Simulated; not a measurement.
**Dielectric function and optical constants of K2S**

Wanted: where K2S starts to absorb, how strongly, and its refractive index.

Main program and level: unnamed code; DFT, PBE, plane-wave PAW, default files, scalar-relativistic, independent-particle optical response without local fields.

### 1. The starting structure

It takes space group Fm-3m (No. 225, cubic). Conventional cell: a = 7.391 Å, b = 7.391 Å, c = 7.391 Å, α = 90.00°, β = 90.00°, γ = 90.00°. Nearest to K lie 4 S at 3.20 Å. S has 8 K at 3.20 Å nearest. Farther neighbours and most contacts between anions are not listed.

### 2. Ground state and bands

First the ground state: is it a metal or has it a gap?

This step: DFT, PBE, plane-wave PAW, default files, scalar-relativistic, ground state.

input.yaml

```yaml
crystal:
  lattice:
    - [0.0, 3.6955, 3.6955]
    - [3.6955, 0.0, 3.6955]
    - [3.6955, 3.6955, 0.0]
  atoms:
    - { symbol: K, position: [0.75, 0.75, 0.75] }
    - { symbol: K, position: [0.25, 0.25, 0.25] }
    - { symbol: S, position: [0.0, 0.0, 0.0] }
kpoints:
  mp_grid: { grid: [5, 5, 5] }
  band_path:
    path:
      - [[0.0, 0.0, 0.0], [0.5, 0.0, 0.5], [0.5, 0.25, 0.75], [0.375, 0.375, 0.75], [0.0, 0.0, 0.0], [0.5, 0.5, 0.5], [0.625, 0.25, 0.625], [0.5, 0.25, 0.75], [0.5, 0.5, 0.5], [0.375, 0.375, 0.75]]
      - [[0.625, 0.25, 0.625], [0.5, 0.0, 0.5]]
    npoints: 6
scf:
  occupations: { method: fermi_dirac, width: 0.05 }
  n_extra_bands: 7
hamiltonian:
  xc: pbe
  pseudopotentials: { kind: paw }
output:
  forces: true
  stress: true
  populations: true
  write_bands: true
  write_density: true
  write_potential: true
  elf: true
  volumetric_format: npy
```

Started as:

```sh
> dft run input.yaml --threads 4 --pin off --max-ram 8192MiB --backend cpu --events-out ev --progress --plain --runs-dir out
```

Numbers of over 12 decimals in the logs are rounded to 6 here.

The program printed:

```text
scf.n_extra_bands = 7 over 12 filled bands (N_el = 24.0): the run solves 19 bands
Engine: dft, x86_64-unknown-linux-gnu
Pseudopotentials: kind: paw
Pseudopotential: K, paw, valence charge 9, recommended cutoff 420 eV (normal), K.paw
Pseudopotential: S, paw, valence charge 6, recommended cutoff 420 eV (normal), S.paw
Functional definition: PBE
  parameter kappa = 0.804
  parameter beta = 0.066725
  exchange = pbe_x(kappa = kappa, mu = beta*pi^2/3)
  correlation = pbe_c(beta = beta)
Crystal: 3 atoms, lattice volume = 100.937 Å³
Basis set: ecut = 420 eV, 1989 PW (Γ), exchange–correlation on 72×72×72 points (8 copies of the dense FFT grid, shifted against one another)
Bands: 19, of which v1, the nominal top of the filled ones, is band 12 counted from 1 (11 counted from 0)
Symmetry: 48 space group operations
Space group: Fm-3m (ITA 225), of the structure as read, at distance tolerance 4.7e-5 Å
k-points: 10 of 125
Non-local potential: K, projectors of the file, l = 0: 3, l = 1: 2, l = 2: 2
Non-local potential: S, projectors of the file, l = 0: 2, l = 1: 2, l = 2: 2
PAW form: soft (Blöchl's): semilocal exchange-correlation on the pseudo side does not see the compensation charge
PAW one-centre angular grid: K, 110 points (default); XC on 64 Gauss nodes
PAW one-centre angular grid: S, 110 points (default); XC on 64 Gauss nodes
Initial density: superposition of atomic densities (neutral atoms: chi_scale 0, normalization atom), corrected by the library's trained network
Initial wavefunctions: pseudopotential atomic-orbital guess
Functional: x = pbe(κ = 0.804, μ = 0.219515), c = pbe(β = 0.066725)
SCF iter   1: F=—  HF=-3980.855398 eV  |F-HF|=—  |Δ(HF+E_count)|=         —  Δρ=6.49e-4  dr2=9.20e-4  ethr=1.77e-3  ⟨swp⟩=5.6  Hψ=990  notcnv=0  defer=1
preconditioner: auto → none  [insulator: Δε(μ)=2.423 eV  Ē_g=14.960 eV  σ=0.050 eV  W_gap=1.00  n_scr=14 (ndim 8)  ℏωp=16.5 eV  f_vac=0.137  D(μ)=0.00/eV (n_scr^D=0)  ε∞_Penn≈2.2]
SCF iter   2: F=—  HF=-3980.854471 eV  |F-HF|=—  |Δ(HF+E_count)|=   9.28e-4  Δρ=5.39e-4  dr2=5.24e-4  ethr=3.83e-6  ⟨swp⟩=2.0  Hψ=377  notcnv=0  defer=8
SCF iter   3: F=—  HF=-3980.854342 eV  |F-HF|=—  |Δ(HF+E_count)|=   1.28e-4  Δρ=1.69e-4  dr2=3.10e-5  ethr=2.18e-6  ⟨swp⟩=2.0  Hψ=200  notcnv=0  defer=8
SCF iter   4: F=—  HF=-3980.854347 eV  |F-HF|=—  |Δ(HF+E_count)|=   4.62e-6  Δρ=1.71e-4  dr2=4.73e-5  ethr=1.29e-7  ⟨swp⟩=2.9  Hψ=272  notcnv=0  defer=8
SCF iter   5: F=—  HF=-3980.854334 eV  |F-HF|=—  |Δ(HF+E_count)|=   1.30e-5  Δρ=3.70e-5  dr2=1.73e-6  ethr=1.29e-7  ⟨swp⟩=2.0  Hψ=204  notcnv=0  defer=8
SCF iter   6: F=—  HF=-3980.854333 eV  |F-HF|=—  |Δ(HF+E_count)|=   3.37e-7  Δρ=1.38e-5  dr2=2.67e-7  ethr=7.23e-9  ⟨swp⟩=1.9  Hψ=189  notcnv=0  defer=8
SCF iter   7: F=-3980.854333 eV  HF=-3980.854333 eV  |F-HF|=4.06e-10  |Δ(HF+E_count)|=   6.48e-8  Δρ=7.46e-7  dr2=6.68e-10  ethr=4.17e-10  ⟨swp⟩=12.6  Hψ=1281  notcnv=0
SCF 1 converged in 7 iterations: F = -3980.854333 eV  dr2 = 6.68e-10
  greatest PAW one-centre occupation: 0.988 electrons in one spin orbital (limit 2), on the K atom at site 1 (counted from 0), in its partial waves of l = 0
NSCF: frozen V_eff on 62 k-points
SCF converged after 7 iterations
Free energy (F): -3980.854333 eV
Harris-Foulkes:  -3980.854333 eV  (|F-HF|=4.06e-10)
Internal energy: -3980.854333 eV  (E = F + TS)
E sigma→0 (E₀):  -3980.854333 eV
Fermi energy:    3.949733 eV
--- Per-component energies (eV) ---
  E_band       = -225.939344
  E_kinetic    = 616.114879
  E_local      = -1371.734147  (includes V_loc(G=0)·N_el)
  E_nonlocal   = 53.744117
  E_hartree    = 478.772312
  E_xc         = -368.704990
  E_vxc        = -418.849200  (∫ρ·V_xc dr)
  E_paw        = -2164.017179  (= ΣΔE_a)
  E_vpaw       = -62.759936  (= ΣTr[D̂ρ^β])
  E_aug_tail   = -0.000005  (compensation charges beyond the density's cutoff)
  E_ewald      = -1225.029321
  E_smearing   = -0.000000  (= −TS)
  E_closure    = -0.000000  (closes the sum)
  Σ components = -3980.854333   (vs F -3980.854333, Δ=0.00e0)
--- Forces (eV/Å), atoms counted from 1 ---
  atom   1  K     -0.00000000     0.00000000     0.00000000
  atom   2  K     -0.00000000     0.00000000     0.00000000
  atom   3  S     -0.00000000     0.00000000    -0.00000000
  max |Σ_I F_I| component: 2.31e-17 eV/Å
--- Stress (GPa, compression-positive) ---
        0.565104       0.000000      -0.000000
        0.000000       0.565104       0.000000
        0.000000       0.000000       0.565104
  P = ⅓ Tr σ = 0.5651 GPa (5.651 kbar)
--- Band table (eV; the first three rows and the last of 10) ---
  k-point 0: bands = [... 8 lower, -6.9670, 2.4487, 2.4487, 2.4487, 5.0464, 8.1154, 8.1154, 10.1315, ... 3 higher]
  k-point 1: bands = [... 8 lower, -6.8930, 2.2263, 2.4940, 2.4940, 5.7902, 8.1808, 8.1808, 9.4049, ... 3 higher]
  k-point 2: bands = [... 8 lower, -6.7823, 2.0481, 2.5680, 2.5680, 6.9743, 8.1661, 8.4094, 8.4094, ... 3 higher]
  k-point 9: bands = [... 8 lower, -6.7293, 2.1430, 2.4006, 2.6235, 6.4815, 8.4065, 8.4339, 9.0821, ... 3 higher]
--- Löwdin populations: 3 sites ---
  site symbol       q [e]
     0      K      8.2973
     1      K      8.2973
     2      S      7.2495
  spilling = 0.006495 (of n_electrons = 24.000000)
```

Elapsed: 5.2 s, on 4 threads of Intel Xeon Platinum 8259CL at 2.50GHz (Skylake/Cascade Lake), shared host; peak memory 0.41 GiB.

The column dr2 measures how far the density is from self-consistency, as an energy; F and HF (Harris–Foulkes) agree once it is small.

This step gave:

| Quantity | Value |
| --- | --- |
| free energy | -3980.8543 eV |
| Fermi energy | 3.950 eV |
| gap by band count | 2.406 eV |
| electrons | 24 |
| symmetry operations | 48 |
| pressure | 0.5651 GPa |
| gap on the k-mesh | 2.406 eV |
| volume | 100.9 Å³ |
| gap on the path | 2.396 eV |
| least direct gap on the path | 2.598 eV |

There is a gap, 2.40 eV on the path, so no carriers' term is needed. The cell is left with a pressure of 0.6 GPa, as it stands unrelaxed at this level.

The electronic bands at the labelled points (eV, zero at the Fermi level; v1 is the highest filled band, c1 the lowest empty one):

```tsv
point	v4	v3	v2	v1	c1	c2	c3	c4
Γ	-10.92	-1.50	-1.50	-1.50	1.10	4.17	4.17	6.18
halfway	-10.78	-1.89	-1.40	-1.40	2.39	3.71	4.63	5.22
X	-10.67	-2.05	-1.30	-1.30	2.22	4.00	5.32	5.32
halfway	-10.67	-1.94	-1.41	-1.31	2.31	4.12	4.98	5.53
W	-10.67	-1.68	-1.68	-1.31	2.42	4.48	4.48	5.44
halfway	-10.67	-1.80	-1.56	-1.31	2.43	4.26	4.77	5.42
K	-10.67	-1.85	-1.51	-1.31	2.44	4.17	5.02	5.42
halfway	-10.77	-1.81	-1.46	-1.42	2.50	4.11	4.27	5.47
Γ	-10.92	-1.50	-1.50	-1.50	1.10	4.17	4.17	6.18
halfway	-10.81	-1.79	-1.44	-1.44	2.15	4.28	4.28	5.18
L	-10.71	-1.92	-1.37	-1.37	3.43	3.74	4.52	4.52
halfway	-10.70	-1.83	-1.50	-1.35	2.90	4.09	4.73	4.77
U	-10.67	-1.85	-1.51	-1.31	2.44	4.17	5.02	5.42
halfway	-10.67	-1.80	-1.56	-1.31	2.43	4.26	4.77	5.42
W	-10.67	-1.68	-1.68	-1.31	2.42	4.48	4.48	5.44
halfway	-10.69	-1.80	-1.53	-1.34	2.80	4.18	4.68	4.85
L	-10.71	-1.92	-1.37	-1.37	3.43	3.74	4.52	4.52
halfway	-10.70	-1.83	-1.50	-1.35	2.90	4.09	4.73	4.77
K	-10.67	-1.85	-1.51	-1.31	2.44	4.17	5.02	5.42
jump to U	-10.67	-1.85	-1.51	-1.31	2.44	4.17	5.02	5.42
halfway	-10.67	-2.00	-1.36	-1.30	2.27	4.06	5.20	5.35
X	-10.67	-2.05	-1.30	-1.30	2.22	4.00	5.32	5.32
```

The electronic bands as a text plot (rows in eV, shown from -9.3 to 6.1 only):

```
    5.8 | ++++     ++++++ ++++++++ +++     ++++ ++++++++  +++ ++
    5.2 |    +++++++ ++++++++++       +      +++++++++      +++++
    4.5 | +++++++   ++++   +++++    +++++++++++ +++++++++++++
    3.9 |+++++++++++    ++++++++++++    +++++  +     +++++++ ++++
    3.2 |                               ++++          +++++
    2.6 |    ++++   +++++++++++        +    ++++++++++     ++++
    2.0 |  ++    +++           +    +++                        ++
    1.3 |++                     ++++
    0.7 |
    0.0 |
   -0.6 |
   -1.3 |********************************************************
   -1.9 |  *********************    *****************************
   -2.5 |
   -3.2 |
   -3.8 |
   -4.5 |
   -5.1 |
   -5.8 |
   -6.4 |
   -7.0 |
   -7.7 |
   -8.3 |
   -9.0 |
         Γ       X    W  K        Γ      L     U  W     L   K|U X
```

Valence density in the ac plane of a cell with a along [110], b along [-110] and c along [001] of the cube at fractional y = 0.000, with atoms of K and S within 0.2 Å of it. It is the smooth field of the valence electrons, not physical close to the nuclei.

Values in e/Å³, 11 rows by 16 columns, each cell a mean:
```
0.9 0.6 0.1 0.1 0.1 0.1 0.4 0.9 0.9 0.6 0.1 0.1 0.1 0.1 0.4 0.9
0.4 0.2 0.2 1.0 1.3 0.3 0.1 0.4 0.4 0.2 0.2 1.0 1.3 0.3 0.1 0.4
0.1 0.1 0.4 3.2 3.7 0.9 0.1 0.1 0.1 0.1 0.4 3.2 3.7 0.9 0.1 0.1
0.0 0.0 0.2 1.7 2.1 0.4 0.0 0.0 0.0 0.0 0.2 1.7 2.1 0.4 0.0 0.0
0.0 0.0 0.0 0.1 0.1 0.0 0.0 0.0 0.0 0.0 0.0 0.1 0.1 0.0 0.0 0.0
0.0 0.0 0.0 0.0 0.0 0.0 0.0 0.0 0.0 0.0 0.0 0.0 0.0 0.0 0.0 0.0
0.0 0.0 0.0 0.3 0.3 0.1 0.0 0.0 0.0 0.0 0.0 0.3 0.3 0.1 0.0 0.0
0.0 0.0 0.3 2.3 2.9 0.6 0.0 0.0 0.0 0.0 0.3 2.3 2.9 0.6 0.0 0.0
0.1 0.1 0.4 2.9 3.4 0.8 0.1 0.1 0.1 0.1 0.4 2.9 3.4 0.8 0.1 0.1
0.6 0.3 0.1 0.5 0.7 0.2 0.2 0.5 0.6 0.3 0.1 0.5 0.7 0.2 0.2 0.5
0.8 0.6 0.1 0.0 0.0 0.1 0.4 0.9 0.8 0.6 0.1 0.0 0.0 0.1 0.4 0.9
```

Electrostatic potential energy in the ac plane of a cell with a along [110], b along [-110] and c along [001] of the cube at fractional y = 0.000, with atoms of K and S within 0.2 Å of it. With pseudopotentials it is smooth inside the atoms' cores, unlike the true potential.

Values in eV, 11 rows by 16 columns, each cell a mean:
```
-27  -2   7   4   4   6   3 -24 -27  -2   7   4   4   6   3 -24
  3   6   3 -12 -16   0   6   4   3   6   3 -12 -16   0   6   4
  7   6  -3 -36 -40 -11   5   7   7   6  -3 -36 -40 -11   5   7
  7   6   1 -21 -26  -3   5   6   7   6   1 -21 -26  -3   5   6
  6   6   5   2   2   4   6   6   6   6   5   2   2   4   6   6
  6   6   6   5   5   6   6   6   6   6   6   5   5   6   6   6
  6   6   4   0  -2   3   6   6   6   6   4   0  -2   3   6   6
  7   6  -1 -28 -33  -6   5   7   7   6  -1 -28 -33  -6   5   7
  7   6  -2 -34 -38  -9   6   7   7   6  -2 -34 -38  -9   6   7
 -4   5   4  -5  -8   3   6  -1  -4   5   4  -5  -8   3   6  -1
-29  -5   7   5   5   7   2 -27 -29  -5   7   5   5   7   2 -27
```

### 3. Spectrum

The spectrum is a sum over vertical transitions between filled and empty bands at the fixed density, so many empty bands are needed.

This step: DFT, PBE, plane-wave PAW, default files, scalar-relativistic, independent-particle optical response without local fields.

input.yaml, the sections that differ from step 2:

```yaml
kpoints:
  mp_grid: { grid: [5, 5, 5] }
scf:
  occupations: { method: fixed }
output:
  optics:
    e_range: [0, 20]
    de: 0.05
    sigma: 0.1
    nscf_kmesh: { grid: [6, 6, 6] }
    bands: { spectra_wanted_up_to: 20 }
# crystal, hamiltonian: as in step 2
```

The program printed:

```text
[...]
Crystal: 3 atoms, lattice volume = 100.937 Å³
Basis set: ecut = 420 eV, 1989 PW (Γ)
Bands: 16, of which v1, the nominal top of the filled ones, is band 12 counted from 1 (11 counted from 0)
Symmetry: 48 space group operations
[...]
k-points: 10 of 125
[...]
SCF iter   1: F=—  HF=-3980.855056 eV  |F-HF|=—  |Δ(HF+E_count)|=         —  Δρ=5.82e-4  dr2=7.55e-4  ethr=1.77e-3  ⟨swp⟩=4.7  Hψ=732  notcnv=0  defer=16
[...]
SCF iter   8: F=-3980.854371 eV  HF=-3980.854371 eV  |F-HF|=4.55e-13  |Δ(HF+E_count)|=  9.00e-11  Δρ=7.41e-8  dr2=9.26e-12  ethr=1.00e-12  ⟨swp⟩=4.3  Hψ=758  notcnv=0
SCF 1 converged in 8 iterations: F = -3980.854371 eV  dr2 = 9.26e-12
[...]
NSCF: frozen V_eff on 16 k-points
[...]
output.optics: what the bands over the 57 summed would add to eps1, eps2 and the energy-loss function is held between a lower and an upper bound (5 Lanczos steps). eps1, eps2 and their loss function (loss_summed_bands) are given on every row as the summed bands alone make them. Along an axis, on a row where the two bounds hold the loss function to about 1 % of the greater of itself and 0.5 % of |1/eps|, its cell (loss_completed) is given, with the completed eps1 and eps2 that it is formed of (a cell that is left empty reads nan in the table and null in the record). The two bounds hold it so along every axis on all 401 rows up to 20.000 eV. [rest of the remark cut]
SCF converged after 8 iterations
Free energy (F): -3980.854371 eV
[...]
Internal energy: -3980.854371 eV  (E = F + TS)
E sigma→0 (E₀):  -3980.854371 eV
Fermi energy:    2.640770 eV
[...]
--- Band table (eV; the first three rows and the last of 10) ---
  k-point 0: bands = [... 8 lower, -6.9670, 2.4487, 2.4487, 2.4487, 5.0464, 8.1154, 8.1154, 10.1314]
  k-point 1: bands = [... 8 lower, -6.8930, 2.2263, 2.4940, 2.4940, 5.7902, 8.1808, 8.1808, 9.4049]
  k-point 2: bands = [... 8 lower, -6.7823, 2.0481, 2.5680, 2.5680, 6.9743, 8.1661, 8.4094, 8.4094]
  k-point 9: bands = [... 8 lower, -6.7293, 2.1431, 2.4006, 2.6235, 6.4815, 8.4066, 8.4339, 9.0821]
```

Elapsed: 11 s, on 4 threads; peak memory 0.76 GiB.

This step gave:

```
electronic dielectric constant ε∞, mean over x, y and z (by symmetry where fewer were run)                                                          : 3.504
absorption onset, first axis (α over 10⁴ cm⁻¹, or the direct gap if that lies higher)                                                               : 2.598 eV
main peak of Im epsilon, first axis                                                                                                                 : 5.507 eV
centre of weight of the strongest loss peak in the window                                                                                           : 9.773 eV
photocurrent from vertical transitions in a film 500 nm thick on a perfect mirror (two passes), AM1.5G, no front reflection, all carriers collected : 4.903 mA/cm²
least direct gap on the mesh                                                                                                                        : 2.598 eV
bands summed                                                                                                                                        : 57
spectra valid up to                                                                                                                                 : 27.43 eV
program's estimate of the k-sum error in Im epsilon                                                                                                 : 0.38 %
electrons in the f-sum                                                                                                                              : 18.25
```

The Im ε, any direction has structure finer than the step of the table below, so its rows give means over 0.5 eV, whole bins alone (the curve runs from 0 to 20 eV). Peaks (eV: height): 4.30: 5.76, 5.50: 7.32, 8.55: 4.37, 11.90: 1.52, 18.05: 2.13.

The Im ε, any direction by photon energy; means over each step:

```tsv
photon energy (eV)	Im ε, any direction
2.0	0
2.5	0.155
3.0	0.997
3.5	1.68
4.0	3.70
4.5	2.85
5.0	0.409
5.5	5.77
6.0	4.75
6.5	2.72
7.0	1.29
7.5	2.08
8.0	2.51
8.5	3.75
9.0	1.54
9.5	0.689
10.0	0.446
10.5	0.301
11.0	0.324
11.5	1.09
12.0	1.23
12.5	0.876
13.0	0.951
13.5	0.623
14.0	0.331
14.5	0.370
15.0	0.230
15.5	0.176
16.0	0.142
16.5	0.481
17.0	0.392
17.5	0.190
18.0	1.55
18.5	1.55
19.0	1.07
19.5	0.860
```

Table of Re ε, any direction by photon energy:

photon energy (eV), Re ε, any direction and a bar from the least value:
```
      0.0       3.50 ######################
      0.5       3.53 ######################
      1.0       3.60 ######################
      1.5       3.73 #######################
      2.0       3.98 ########################
      2.5       4.59 ###########################
      3.0       4.87 ############################
      3.5       5.29 ##############################
      4.0       4.73 ############################
      4.5       0.48 #########
      5.0       4.19 #########################
      5.5       4.36 ##########################
      6.0       0.63 #########
      6.5      -0.28 #####
      7.0       1.28 ############
      7.5       1.80 ###############
      8.0       1.78 ##############
      8.5       0.30 ########
      9.0      -1.48 
      9.5      -0.10 ######
     10.0       0.28 ########
     10.5       0.65 #########
     11.0       1.24 ############
     11.5       1.38 #############
     12.0       0.56 #########
     12.5       0.65 #########
     13.0       0.75 ##########
     13.5       0.44 #########
     14.0       0.76 ##########
     14.5       0.83 ##########
     15.0       0.95 ###########
     15.5       1.13 ############
     16.0       1.36 #############
     16.5       1.70 ##############
     17.0       1.24 ############
     17.5       2.02 ###############
     18.0       2.38 #################
     18.5       1.62 ##############
     19.0       0.89 ###########
     19.5       1.80 ###############
     20.0       1.59 ##############
```

Values under 1 per cm are given as 1. Table of absorption coefficient, any direction by photon energy:

```tsv
photon energy (eV)	absorption coefficient, any direction (1/cm)
0.00	1
1.00	1
2.00	1
3.00	69934
4.00	3.2e5
5.00	11985
6.00	9.0e5
7.00	2.8e5
8.00	6.3e5
9.00	1.2e6
10.00	3.3e5
11.00	1.3e5
12.00	8.0e5
13.00	6.6e5
14.00	2.5e5
15.00	1.8e5
16.00	90205
17.00	2.8e5
18.00	1.1e6
19.00	9.4e5
20.00	1.4e6
```

The loss function −Im 1/ε at q → 0, any direction has structure finer than the step of the table below, so its rows give means over 1 eV, whole bins alone (the curve runs from 0 to 20 eV). Peaks (eV: height): 4.6: 0.494, 6.8: 0.864, 9.9: 1.91, 13.6: 1.08, 16.9: 0.312, 18.9: 0.563.

Loss function −Im 1/ε at q → 0, any direction against energy loss; means over each step:

energy loss (eV), loss function −Im 1/ε at q → 0, any direction and a bar:
```
        2       0.00 
        3       0.04 #
        4       0.12 ###
        5       0.11 ###
        6       0.22 #####
        7       0.44 ##########
        8       0.27 ######
        9       0.60 #############
       10       1.35 ##############################
       11       0.25 ######
       12       0.56 ############
       13       0.75 #################
       14       0.63 ##############
       15       0.26 ######
       16       0.09 ##
       17       0.16 ####
       18       0.20 ####
       19       0.43 ##########
```

The reflectivity at normal incidence, any direction has structure finer than the step of the table below, so its rows give means over 1 eV, whole bins alone (the curve runs from 0 to 20 eV). Peaks (eV: height): 4.3: 27.4, 5.5: 30.6, 9.1: 50.7, 12.0: 9.87, 18.1: 11.1.

Reflectivity at normal incidence, any direction against photon energy; means over each step:

photon energy (eV), reflectivity at normal incidence, any direction (%) and a bar:
```
        1        9.6 ########
        2       11.2 #########
        3       14.9 ############
        4       21.1 #################
        5       14.9 ############
        6       27.7 ######################
        7       13.1 ##########
        8       15.3 ############
        9       36.8 ##############################
       10       10.3 ########
       11        1.8 #
       12        6.8 #####
       13        5.8 ####
       14        2.3 ##
       15        0.5 
       16        1.0 
       17        1.9 #
       18        7.4 ######
       19        5.7 ####
```

Optical constants at common wavelengths, from n + ik = √ε:

```tsv
wavelength (nm)	n	k	R (%)	1/α
1550	1.89	0.000	9.4	over 1 mm
800	1.94	0.000	10.2	over 1 mm
633	1.99	0.000	10.9	over 1 mm
405	2.22	0.243	14.8	133 nm
365	2.27	0.297	15.8	98 nm
308	2.30	0.807	20.3	30 nm
248	2.05	0.024	11.8	833 nm
```

Rows near the edge hang on the gap, which this functional as a rule makes too small, and phonon-assisted absorption is left out.

A film 1 µm thick would pass 76 % of daylight and look yellow in transmission (x = 0.415, y = 0.504). A larger true gap would move the edge to shorter wavelengths and change the colour.

The f-sum over the summed bands holds 18.3 of the cell's 24 electrons outside the frozen cores, 16 of which lie in bands more than 12 eV below the Fermi level, whose transitions come at higher energies. Up to 20 eV the strength has a mean oscillator energy of 7.7 eV, well above the main peak, so higher transitions carry much of it.

(Part 1 of 2 ends here.)

[Logs are printed without paths, hosts, clocks, repeated set-up lines and the standing remarks that a program may print on its own settings, such as how far it seeks lower states.]

[Hosts, paths, dates, database ids (printed as entryN), source tags and the programs' standing remarks are cut or masked in the printed files.]
